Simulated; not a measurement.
# Charge state 0 of W_Ga in GaN (F-43m), part 2 of 2

Aim: the structure, spin and electronic states of W_Ga in GaN (F-43m) with charge 0. The model is a cell of 54 host atoms with 1 Ga taken out and 1 W put in.

Plane-wave PAW DFT, r2SCAN; relaxation and single points of a defect supercell.

So far: Set-up; Relaxing the atoms, r2SCAN.

**3. Single point**

Level of this step: plane-wave PAW DFT, r2SCAN; single point of a neutral defect supercell on the structure relaxed with r2SCAN; PAW set soft_1.

This run also reports how far each state near the gap is spread, and the spin density at the nuclei.

File q0_M1.point/input.yaml:

```yaml
crystal:
  checkpoint: "../q0_M1.relax.run"
  host: checkpoint
basis:
  ecutwfc: 500
  xc_grid: 2
hamiltonian:
  xc: r2scan
  pseudopotentials: { kind: paw, paw: { folder: soft_1 } }
kpoints:
  mp_grid: { grid: [2, 2, 2], shift: [0.5, 0.5, 0.5] }
magnetization:
  spin_polarized: true
  initial_magnetization: 1
  spin_locking: { lock_magnetization: hard }
scf:
  occupations: { method: fermi_dirac, width: 0.01 }
  max_iter: 100
output:
  forces: true
  eigenvalues: true
  charged_corrections:
    epsilon: 6.0
    static_epsilon: 10.56
    defect_position: [0.333333, 0.666667, 0.666667]
  eigenstates: { localisation: true }
  populations: true
  efg: {}
  band_densities: [{ bands: [v1, v1] }, { bands: [c1, c1] }]
  write_density: true
  write_potential: true
  volumetric_format: npy
  elf: true
checkpoint:
  read: "../q0_M1.relax.run"
  write: "../q0_M1.point.run"
  compress: false
  write_wavefunctions: false
  write_every: 100000
```

Started as:

```bash
$ dft run input.yaml --threads 4 --pin off --max-ram 15073MiB --backend cpu --events-out ev --progress --plain --runs-dir out
```

Numbers of over 12 decimals in the logs are rounded to 6 here.

The program printed:

```text
[...]
crystal.checkpoint: the structure is that of <dir>, a `relax` run, at its step 11: its result, under r2scan at a charge of 0 e; 54 atoms read, 1 with a starting moment; crystal.structure_sha256 for this input is
W: output.efg is read without spin–orbit coupling, which moves field gradients at and beside such atoms by some per cent and up to a factor of two; PAW files take it under magnetization.noncollinear and magnetization.spin_orbit
[...]
Crystal: 54 atoms, lattice volume = 614.353 Å³
Basis set: ecut = 500 eV, 15593 PW (Γ), exchange–correlation on 144×144×144 points (8 copies of the dense FFT grid, shifted against one another)
Bands: 298, of which v1, the nominal top of the filled ones, is band 244 counted from 1 (243 counted from 0)
Symmetry: 1 space group operations
[...]
k-points: 4 of 8 (time reversal used)
[...]
Stability of the state it starts from, as read at its close in the collinear treatment: not read, because the mixer in use, unlike msr1, does not test its closes by its own steps (another_mixer); its run was given moments
Starting moments: Σ|m| = 1 μB on 1 of 54 sites; this step starts from the density that it was given
[...]
SCF iter   2: F=-119365.556323 eV  HF=-119365.556323 eV  |F-HF|=8.48e-9  |Δ(HF+E_count)|=   6.62e-9  Δρ=8.76e-7 (↑8.55e-7 ↓8.76e-7)  dr2=2.02e-8  dr2_τ=1.06e-10  dr2_m=5.11e-12  M=1.000 μB ∫|m|=2.361 μB  ethr=6.41e-12  ⟨swp⟩=6.0  Hψ=11914  notcnv=0
SCF 1 converged in 2 iterations: F = -119365.556323 eV  dr2 = 2.02e-8
[...]
this state was not tested for a lower state beside it, because the mixer in use, unlike msr1, does not test its closes by its own steps (another_mixer; see scf.mixing.algorithm and scf.lower_state_search)
SCF converged after 2 iterations
Magnetization: 1.0000 μB (244.0000 up, 243.0000 down)
Absolute magnetization: 2.3743 μB (∫|ρ↑−ρ↓|, with the PAW one-centre terms)
[...]
Per-site moments (μB) at R_I (Å): [(-0.000296171, 0.802921), (-0.0032236, 0.802442), (-0.000234116, 0.802953), [... 51 left out ...]
Free energy (F): -119365.556323 eV
[...]
Internal energy: -119365.556323 eV  (E = F + TS)
E sigma→0 (E₀):  -119365.556323 eV
Fermi energy:    12.543269 (↑ 12.189578, ↓ 12.781673) eV
[...]
--- Forces (eV/Å), atoms counted from 1 ---
  atom   1  Ga    -0.00290037     0.00102586     0.00572421
  atom   2  N      0.00102056    -0.00002406     0.00068385
  [... 2 atoms left out ...]
  atom   5  Ga    -0.00124375     0.00058473     0.00663837
  [... 11 atoms left out ...]
  atom  17  Ga     0.00121495     0.00363723     0.00548766
  atom  18  N     -0.01020035     0.00669763     0.00579372
  [... 11 atoms left out ...]
  atom  30  N     -0.00555374    -0.00296441     0.00484753
  [... 3 atoms left out ...]
  atom  34  N     -0.00875210     0.00466736    -0.00417134
  atom  35  W      0.01148761    -0.00035336     0.00515716
  atom  36  N     -0.00421768     0.00273891    -0.00134928
  [... 10 atoms left out ...]
  atom  47  Ga     0.00295731    -0.00370509    -0.00516043
  [... 3 atoms left out ...]
  atom  51  Ga     0.00290397    -0.00721469    -0.00373298
  [... 1 atom left out ...]
  atom  53  Ga     0.00845596    -0.00329712    -0.00416343
  [... 1 atom left out ...]
  max |Σ_I F_I| component: 4.87e-3 eV/Å
--- PAW observables at the nuclei: V_zz in 10²¹ V/m², potentials from the cell's mean, atoms counted from 1 ---
  [... 8 lines on atoms farther from the defect left out ...]
  atom   5  Ga V_zz =    -0.692657   η = 0.4097   by run symmetry: allowed
            electrostatic potential = -4135.685563 V   contact ρ = 191345.739562 e/Å³   contact ρ_s (e/Å³): all electrons +0.577468, valence +0.566626
  [... 22 lines on atoms farther from the defect left out ...]
  atom  17  Ga V_zz =    -0.716661   η = 0.2513   by run symmetry: allowed
[...]
atom  18  N  V_zz =    -0.904990   η = 0.0373   by run symmetry: allowed
[...]
atom  30  N  V_zz =    -1.762316   η = 0.6474   by run symmetry: allowed
[...]
atom  34  N  V_zz =    -1.756107   η = 0.6503   by run symmetry: allowed
[...]
atom  35  W  V_zz =   -16.973267   η = 0.0047   by run symmetry: allowed
[...]
atom  36  N  V_zz =    -1.752681   η = 0.6354   by run symmetry: allowed
[...]
atom  47  Ga V_zz =    +2.298872   η = 0.1120   by run symmetry: allowed
[...]
atom  51  Ga V_zz =    +2.296331   η = 0.1077   by run symmetry: allowed
[...]
atom  53  Ga V_zz =    +2.311282   η = 0.0804   by run symmetry: allowed
[...]
--- Band table (eV; the first three rows and the last of 8) ---
[...]
[... further k-points left out ...]
--- Löwdin populations: 54 sites ---
  site symbol       q [e]    m [muB]
     0     Ga     12.1640    -0.0024
     1      N      5.8063    -0.0039
  [... 2 atoms left out ...]
     4     Ga     12.1877     0.0078
  [... 11 atoms left out ...]
    16     Ga     12.1878     0.0089
    17      N      5.8016    -0.0695
  [... 11 atoms left out ...]
    29      N      5.7448    -0.0116
  [... 3 atoms left out ...]
    33      N      5.7448    -0.0116
    34      W     12.8348     1.4107
    35      N      5.7450    -0.0147
  [... 10 atoms left out ...]
    46     Ga     12.2165    -0.0320
  [... 3 atoms left out ...]
    50     Ga     12.2165    -0.0321
  [... 1 atom left out ...]
    52     Ga     12.2167    -0.0316
  [... 1 atom left out ...]
  spilling = 0.001822 (of n_electrons = 487.000000)
--- Band densities, each state counted as filled ---
  window                                       electrons  max residual (eV)  cut levels
  bands: [v1, v1]                    1.000000 + 1.000000             2.7e-5           0
  bands: [c1, c1]                    1.000000 + 1.000000             2.1e-5           0
```

It took 1.8 min on 4 threads of Arm Neoverse V2, shared host; peak memory 4.9 GiB; 6.7 min of CPU time.

States next to the filling edge at the first k-point, on the run's own zero (eigenstates.tsv). The participation number counts the atoms that a state is spread over, of 54; bands count from 0.

```tsv
spin	band	energy (eV)	occupation	participation	largest share on	share
down	237	8.917	1.00	31.2	N54	0.06
down	238	9.095	1.00	34.4	N54	0.05
down	239	9.126	1.00	33.4	N42	0.05
down	240	9.546	1.00	31.4	N2	0.05
down	241	9.554	1.00	30.4	N40	0.05
down	242	12.291	1.00	29.6	W35	0.12
down	243	12.964	0.00	18.5	W35	0.19
down	244	13.422	0.00	4.1	W35	0.48
down	245	13.523	0.00	3.7	W35	0.51
down	246	13.772	0.00	8.2	W35	0.31
down	247	14.021	0.00	6.7	W35	0.35
up	238	9.093	1.00	34.8	N54	0.05
up	239	9.127	1.00	33.5	N42	0.05
up	240	9.552	1.00	31.6	N2	0.05
up	241	9.560	1.00	30.1	N40	0.05
up	242	11.655	1.00	2.9	W35	0.58
up	243	11.696	1.00	2.9	W35	0.58
up	244	12.494	0.00	52.4	W35	0.04
up	245	13.450	0.00	7.9	W35	0.32
up	246	13.682	0.00	6.8	W35	0.35
up	247	13.718	0.00	10.2	W35	0.28
up	248	14.357	0.00	51.9	Ga27	0.03
```

Valence electrons by atom (Löwdin), nearest atoms first, with the excess over far atoms of the same element, which can also hold differences between inequivalent host sites (the log counts sites from 0):

```tsv
atom	distance from the centre (Å)	electrons	excess
W35	0.18	12.835	-
N18	1.96	5.802	-0.006
N34	2.03	5.745	-0.062
N36	2.04	5.745	-0.062
N30	2.04	5.745	-0.062
Ga51	3.17	12.217	0.051
Ga53	3.17	12.217	0.051
Ga47	3.17	12.216	0.051
```

The largest moments in the atoms' spheres: W35 0.67, N48 -0.03, N52 -0.03, N18 -0.03, N46 -0.03, N36 -0.01 μB.

Spin density in the ac plane at fractional y = 0.667, through the centre, with atoms of Ga and W within 0.45 Å of it.

Values in e/Å³, 13 rows by 16 columns, each cell a mean:
```
 0.00  0.00  0.00  0.00  0.00  0.00  0.00  0.00  0.00  0.00  0.00  0.00  0.00  0.00  0.00  0.00
 0.01  0.00  0.00  0.01  0.01  0.00  0.00  0.00  0.00  0.00  0.00  0.00  0.00  0.00  0.00  0.00
 0.01  0.00 -0.01  0.04  0.09  0.03  0.00  0.00  0.01  0.01  0.00  0.00  0.00  0.00  0.00  0.00
 0.01  0.00 -0.01  0.04  0.09  0.16  0.08  0.02  0.00  0.01  0.00  0.00  0.00  0.00  0.00  0.00
 0.00  0.00  0.00  0.03  0.15  0.19  0.23  0.10 -0.03 -0.02 -0.01 -0.01  0.00  0.00  0.00  0.00
 0.00  0.00  0.00  0.01  0.04  0.07  0.13  0.09 -0.06 -0.05 -0.01  0.00  0.00  0.00  0.00  0.00
 0.00  0.00  0.00  0.00  0.00  0.00  0.01  0.01 -0.03 -0.04 -0.01  0.00 -0.01  0.00  0.00  0.00
 0.00  0.00  0.00  0.00  0.00  0.00  0.00  0.00  0.00  0.00  0.00  0.00 -0.01  0.00  0.00  0.00
 0.00  0.00  0.00  0.00  0.00  0.00  0.00  0.00  0.01  0.01 -0.01  0.00  0.00  0.00  0.00  0.00
 0.00  0.00  0.00  0.00  0.00  0.00  0.00  0.00  0.00  0.00  0.00  0.00  0.00  0.00  0.00  0.00
 0.00  0.00  0.00  0.00  0.00  0.00  0.00  0.00  0.00  0.00  0.00  0.00  0.00  0.00  0.00  0.00
 0.00  0.00  0.00  0.00  0.00  0.00  0.00  0.00  0.00  0.00  0.00  0.00  0.00  0.00  0.00  0.00
 0.00  0.00  0.00  0.00  0.00  0.00  0.00  0.00  0.00  0.00  0.00  0.00  0.00  0.00  0.00  0.00
```
Columns run along a (9.5 Å), rows up along c (9.5 Å). Atoms in or near the plane, at fractional coordinates: Ga at (0.00, 0.00), Ga at (0.00, 0.33), Ga at (0.00, 0.67), Ga at (0.33, 0.01), Ga at (0.33, 0.33), W at (0.36, 0.66), Ga at (0.67, 0.00), Ga at (0.67, 0.34), Ga at (0.67, 0.66).

ELF in the ac plane at fractional y = 0.667, through the centre, with atoms of Ga and W within 0.45 Å of it. It is the smooth field of the valence electrons, not physical close to the nuclei.

Ten even steps from '_' (0.01) to '@' (0.79), each cell a mean:
```
____..::----::::______..::----::::______..::----::::__
....::::..__....::....::::..__....::....::::..__....::
--====--::____..::--====--::____..::======--::____..::
##%%@@%%**::....::**%%@@%%**--....--##@@@@%%**::....--
**@@@@@@@@++::....==%%@@@@@@**::..::**@@@@@@@@++::::::
--##@@@@@@**::==**--==%%@@@@##--::::--##@@@@@@##--::::
..::**@@@@**--**%%%%++==**%%**::..__..--##@@@@##--..__
..__::++##++::**##::++**--====::..______::++##**--..__
____..::----::==%%====%%++::--::::______..::----::::__
....::::........==####%%**--==--::::....::::..__....::
--====--::____....::--==--::====::::--------::____..::
##@@@@%%**::....::++****==------::::++%%@@%%**::....--
**@@@@@@@@++::..::**@@@@@@##==::::::++%%@@@@@@++::..::
--##@@@@@@##--::::--##@@@@@@**::::::::**@@@@@@##--::::
..--**@@@@##--..__..--##@@@@##::..____::**@@@@##--..__
..__::++##++::..____..::++##**--..______::++##**--..__
____..::----::::______..::----::::______..::----::::__
....::::..__....::....::::..__....::....::::..__....::
--====--::____..::--====--::____..::======--::____..::
##@@@@%%**::....--**%%@@%%**::....--##@@@@%%**::....--
**@@@@@@@@++::::::**@@@@@@@@++::..::**@@@@@@@@++::..::
--##@@@@@@##--::::--##@@@@@@##--::::--##@@@@@@##--::::
..--**@@@@##--..____::**@@@@##--..__..--**@@@@##--..__
..__::++##++--..______::++##**--..__..__::++##++--..__
```
Columns run along a (9.5 Å), rows up along c (9.5 Å). Atoms in or near the plane, at fractional coordinates: Ga at (0.00, 0.00), Ga at (0.00, 0.33), Ga at (0.00, 0.67), Ga at (0.33, 0.01), Ga at (0.33, 0.33), W at (0.36, 0.66), Ga at (0.67, 0.00), Ga at (0.67, 0.34), Ga at (0.67, 0.66).

ELF of down spins in the ac plane at fractional y = 0.667, through the centre, with atoms of Ga and W within 0.45 Å of it. It is the smooth field of the valence electrons, not physical close to the nuclei.

Ten even steps from '0' (0.01) to '9' (0.80), each cell a mean:
```
001233220001223220001223220
112210112112110112112210112
334321012344320012344320012
689863003689862113789862113
689995101489985212699985212
369996235448996222379997322
026996379864675210136997310
102575278266244210002575310
001233138448534320001233220
112211003888647522112210112
344320001243237732333320012
789862113666434532478862113
699985212699974322489985212
379997322379995222269997322
126996310136996210026997310
102575210002575210002575310
001233220001233220001233220
112210112112210012112210112
344320012344320012444320012
789862113689862113789862113
699985212699995212699995212
379996322379997322379997322
126997310026997310126997310
102575310002575310102575310
```
Columns run along a (9.5 Å), rows up along c (9.5 Å). Atoms in or near the plane, at fractional coordinates: Ga at (0.00, 0.00), Ga at (0.00, 0.33), Ga at (0.00, 0.67), Ga at (0.33, 0.01), Ga at (0.33, 0.33), W at (0.36, 0.66), Ga at (0.67, 0.00), Ga at (0.67, 0.34), Ga at (0.67, 0.66).

From the caveats of place-levels on the r2SCAN run of this state at a 2×2×2 shifted mesh, each cut to its opening words:

- charge 0 (1 μB): its moments are held at its close (magnetization.spin_locking), by a field of 0.049 eV a Bohr magneton, and its energy and levels are of the state that this [...]
- charge 0 (1 μB): flagged: stability check not made

**4. Results**

* charge: 0
* total moment: 1.00 μB, locked in the input
* energy over the lowest state of this charge, uncorrected: 0.10 eV
* energy gained in the first finished relaxation of this state as set up: 1.46 eV, from the randomly displaced start
* largest displacement from the ideal sites: 0.19 Å
* neighbours of W35: N 1.99, N 1.99, N 1.99, N 2.14, Ga 3.02, Ga 3.02, Ga 3.02 Å
* move of W35 off its site: 0.19 Å
* states at the filling edge: highest filled above lowest empty

In words: At charge 0 the cell relaxes by 1.46 eV from its start (a figure that depends in part on that start) in its first finished relaxation; after the last one (r2SCAN) atoms stand up to 0.19 Å from the ideal sites. place-levels (r2SCAN) holds charge 0 at 3 μB (lowest) and 1 μB (0.10 eV over the lowest), and puts (+1/0) at 2.25 eV (with band filling) and (0/−1) at 2.73 eV (with band filling) above the valence top, with a gap of 2.17 eV. Another run of this charge, with another spin or start, lies 0.10 eV lower under r2SCAN at a 2×2×2 shifted mesh, a margin that sampling or further relaxation can turn. The energy fell by 1.458 eV from the randomly displaced start; against the sites as typed, W35 ends farthest off, by 0.19 Å, once the mean shift is taken out. Under r2SCAN at a 2×2×2 shifted mesh, the highest filled level lies above the lowest empty one, over k-points or spin channels, under a smearing of 0.01 eV. Limits: r2SCAN makes the gap too small and tends to spread out bound carriers; spin–orbit coupling, which can matter with heavy atoms, is left out.

[Logs are printed without paths, hosts, clocks, repeated set-up lines and the standing remarks that a program may print on its own settings, such as how far it seeks lower states.]

[Hosts, paths, dates, database ids (printed as entryN), source tags and the programs' standing remarks are cut or masked in the printed files.]

[A defect's name tells the site on which it was built; relaxed atoms can leave that site.]

[For some hosts the program warned that the k-mesh of the response run may be too coarse for force constants and the static dielectric constant; such warnings are not shown here.]
